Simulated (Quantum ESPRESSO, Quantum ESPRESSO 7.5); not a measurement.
## Work function and surface energy of V(100) against thickness

Wanted: a thickness series of V(100), driven from Python.

Program: Quantum ESPRESSO 7.5. Level of theory: plane-wave DFT, PBE, GBRV ultrasoft pseudopotentials. Results are calculated unless marked as measured.

The experiments to compare with:

“Anisotropic work function of elemental crystals” (2019, arxiv:1902.07811) quotes from earlier work for V (polycrystalline sample, no single face): work function, loosely compared (polycrystalline sample, no single face) 4.3 eV.

Most raw output is cut from this account.

## (1) The structure

The cell holds 8 atoms: 8 V. Its edges and angles: a = 3.020 Å, b = 3.020 Å, c = 25.570 Å, α = 90.0°, β = 90.0°, γ = 90.0°. It derives from V. Vacuum lies along c.

Coordinates:

```cif
data_structure
_symmetry_space_group_name_H-M 'P 1'
_symmetry_Int_Tables_number 1
_cell_length_a 3.0200
_cell_length_b 3.0200
_cell_length_c 25.5700
_cell_angle_alpha 90.000
_cell_angle_beta 90.000
_cell_angle_gamma 90.000
_cell_volume 233.21
loop_
_atom_site_label
_atom_site_type_symbol
_atom_site_fract_x
_atom_site_fract_y
_atom_site_fract_z
_atom_site_occupancy
V1 V 0.50000 0.50000 0.29331 1
V2 V 0.00000 0.00000 0.35237 1
V3 V 0.50000 0.50000 0.41142 1
V4 V 0.00000 0.00000 0.47047 1
V5 V 0.50000 0.50000 0.52953 1
V6 V 0.00000 0.00000 0.58858 1
V7 V 0.50000 0.50000 0.64763 1
V8 V 0.00000 0.00000 0.70669 1
```

## (2) Running the series

ASE writes the inputs, starts pw.x and reads the results. Under ESM bc1 the zero of energy of a symmetric slab is the vacuum, so the work function is minus the Fermi level.

File run.py:

```python
import json
import numpy as np
from ase.build import bcc100
from ase.calculators.espresso import Espresso, EspressoProfile

profile = EspressoProfile(command='mpirun -n 4 pw.x -nk 4', pseudo_dir='../pseudo')
pseudopotentials = {'V': 'v_pbe_v1.4.uspp.F.UPF'}
system = {'ecutwfc': 40, 'ecutrho': 200, 'occupations': 'smearing', 'smearing': 'mv', 'degauss': 0.02}


def calculator(name, kpts, **extra):
    data = dict(control=dict(tprnfor=True, verbosity='high', disk_io='none'),
                system=system | extra,
                electrons=dict(conv_thr=1e-07, mixing_beta=0.4, mixing_mode='local-TF',
                               electron_maxstep=100))
    return Espresso(profile=profile, directory=name, pseudopotentials=pseudopotentials, kpts=kpts, input_data=data)


def centre(atoms):
    z = atoms.positions[:, 2]
    atoms.positions[:, 2] -= (z.max() + z.min()) / 2  # ESM wants the slab about z = 0
    return atoms


rows = []
for n in [3, 4, 5, 6, 7, 8]:
    slab = centre(bcc100('V', size=(1, 1, n), a=3.02, vacuum=7.5, periodic=True))
    slab.set_initial_magnetic_moments([0.0] * n)
    slab.calc = calculator(f'n{n}', (10, 10, 1), assume_isolated='esm', esm_bc='bc1')
    energy = slab.get_potential_energy()
    work = -slab.calc.get_fermi_level()
    force = slab.get_forces()[-1, 2]
    rows.append([n, energy, work, force])
    print(f'{n} layers: E = {energy:.5f} eV, work function {work:.3f} eV, force on the top atom {force:+.3f} eV/A')

n, energy = np.array(rows)[:, :2].T
slope, offset = np.polyfit(n[1:], energy[1:], 1)
area = np.linalg.norm(np.cross(*slab.cell[:2]))
gamma = offset / (2 * area) * 16.0218
print(f'bulk energy from the slope {slope:.5f} eV an atom; unrelaxed surface energy {gamma:.3f} J/m^2')
json.dump(dict(rows=rows, slope=slope, gamma=gamma), open('result.json', 'w'))
```

Launch:

```
OMP_NUM_THREADS=1 python run.py
```

Elapsed: 16 min, on 4 MPI ranks of Arm Neoverse V2, shared host; peak memory 0.87 GiB.

Read from the output:

- surface energy: 2.775 J/m²
- work function of the thickest slab: 3.842 eV

The work function by layers:

```tsv
layers	work function (eV)
3.00	3.80
4.00	3.85
5.00	3.84
6.00	3.83
7.00	3.85
8.00	3.84
```

Table of force on the top atom along the normal by layers:

```tsv
layers	force on the top atom along the normal (eV/Å)
3.00	-1.42
4.00	-0.906
5.00	-1.25
6.00	-1.24
7.00	-1.18
8.00	-1.20
```

The energy less the bulk line's slope by layers:

```tsv
layers	energy less the bulk line's slope (meV)
3.00	3187
4.00	3195
5.00	3127
6.00	3133
7.00	3161
8.00	3178
```

## (3) Running the series: PBEsol, GBRV ultrasoft

Level of this step: plane-wave DFT, PBEsol, GBRV ultrasoft pseudopotentials (Quantum ESPRESSO 7.5).

run.py, as its differences from the input of step 2:

```diff
@@ -6,3 +6,3 @@
 profile = EspressoProfile(command='mpirun -n 4 pw.x -nk 4', pseudo_dir='../pseudo')
-pseudopotentials = {'V': 'v_pbe_v1.4.uspp.F.UPF'}
+pseudopotentials = {'V': 'v_pbesol_v1.4.uspp.F.UPF'}
 system = {'ecutwfc': 40, 'ecutrho': 200, 'occupations': 'smearing', 'smearing': 'mv', 'degauss': 0.02}
```

Launch:

```
OMP_NUM_THREADS=1 python run.py
```

Wall time 16 min (4 MPI ranks); peak memory 0.88 GiB.

Numbers from this step:

* surface energy: 3.132 J/m²
* work function of the thickest slab: 3.918 eV

Table of work function by layers:

```tsv
layers	work function (eV)
3.00	3.87
4.00	3.93
5.00	3.91
6.00	3.90
7.00	3.92
8.00	3.92
```

The force on the top atom along the normal by layers:

```tsv
layers	force on the top atom along the normal (eV/Å)
3.00	-1.76
4.00	-1.25
5.00	-1.60
6.00	-1.60
7.00	-1.52
8.00	-1.55
```

The energy less the bulk line's slope by layers:

```tsv
layers	energy less the bulk line's slope (meV)
3.00	3590
4.00	3602
5.00	3534
6.00	3539
7.00	3568
8.00	3585
```

## (4) The script, with pools = 64

One more run, with a changed input.

Level of this step: plane-wave DFT, PBE, GBRV ultrasoft pseudopotentials (Quantum ESPRESSO 7.5).

run.py, as its differences from the input of step 2:

```diff
@@ -5,3 +5,3 @@
 
-profile = EspressoProfile(command='mpirun -n 4 pw.x -nk 4', pseudo_dir='../pseudo')
+profile = EspressoProfile(command='mpirun -n 4 pw.x -nk 64', pseudo_dir='../pseudo')
 pseudopotentials = {'V': 'v_pbe_v1.4.uspp.F.UPF'}
@@ -14,3 +14,3 @@
                 electrons=dict(conv_thr=1e-07, mixing_beta=0.4, mixing_mode='local-TF',
-                               electron_maxstep=100))
+                               electron_maxstep=60))
     return Espresso(profile=profile, directory=name, pseudopotentials=pseudopotentials, kpts=kpts, input_data=data)
@@ -25,3 +25,3 @@
 rows = []
-for n in [3, 4, 5, 6, 7, 8]:
+for n in [3, 4, 5]:
     slab = centre(bcc100('V', size=(1, 1, n), a=3.02, vacuum=7.5, periodic=True))
```

Launch:

```
OMP_NUM_THREADS=1 python run.py
```

The job ended after 2 s (4 MPI ranks; peak memory 0.33 GiB).

The input was rejected at the start.

The fault put into the input: more pools than k-points or ranks (pools = 64).

The number of pools must divide the number of ranks; pools beyond the number of k-points stand idle.

## (5) A check by hand

γ = (E_N − N e_bulk)/(2A). The excess of the thickest slab is 3.178 eV and A = 9.120 Å²: 3.178/(2 × 9.120) × 16.02 = 2.79 J/m² (1 eV/Å² = 16.02 J/m²); the fit's intercept gives 2.77.

## (6) What came out

| Quantity | Value |
| --- | --- |
| work function of the thickest slab, PBE, GBRV ultrasoft | 3.84 eV |
| unrelaxed surface energy, PBE, GBRV ultrasoft | 2.77 J/m² |
| work function of the thickest slab, PBEsol, GBRV ultrasoft | 3.92 eV |
| unrelaxed surface energy, PBEsol, GBRV ultrasoft | 3.13 J/m² |

What this shows: The thickest slab gives a work function of 3.84 eV and the series an unrelaxed surface energy of 2.77 J/m² (PBE, GBRV ultrasoft). The work function swings by 0.05 eV over 3 to 8 layers and by 0.00 eV over the last step; confined states crossing the Fermi level and the finite mesh both contribute. From 3 layers on it stays within 0.1 eV. The force on the top atom of the thickest slab points inwards (1.20 eV/Å). The slabs are cut from the bulk at the tabulated lattice constant and not relaxed; the surface energy comes from a straight line through the energies of all but the thinnest slab.

Comparison with the measured values:

```
                                                                     quantity  measured        PBE, GBRV     PBEsol, GBRV
work function, loosely compared (polycrystalline sample, no single face) (eV)       4.3  3.84 (-0.46 eV)  3.92 (-0.38 eV)
```

Measured values from arxiv:1902.07811 (2019).

**Verdict.** The magnetic state of these runs (no moments) need not be that of the sample, so the match is not graded. A polycrystal averages over faces, so this is a loose comparison.

[Logs are printed without paths, hosts, clocks, repeated set-up lines and the standing remarks that a program may print on its own settings, such as how far it seeks lower states.]

[Hosts, paths, dates, database ids (printed as entryN), source tags and the programs' standing remarks are cut or masked in the printed files.]

[Maps of the electrostatic potential energy from the unnamed code leave out the sawtooth potential of an applied field or a dipole correction, so their vacuum need not be flat; planar profiles and work functions include it.]
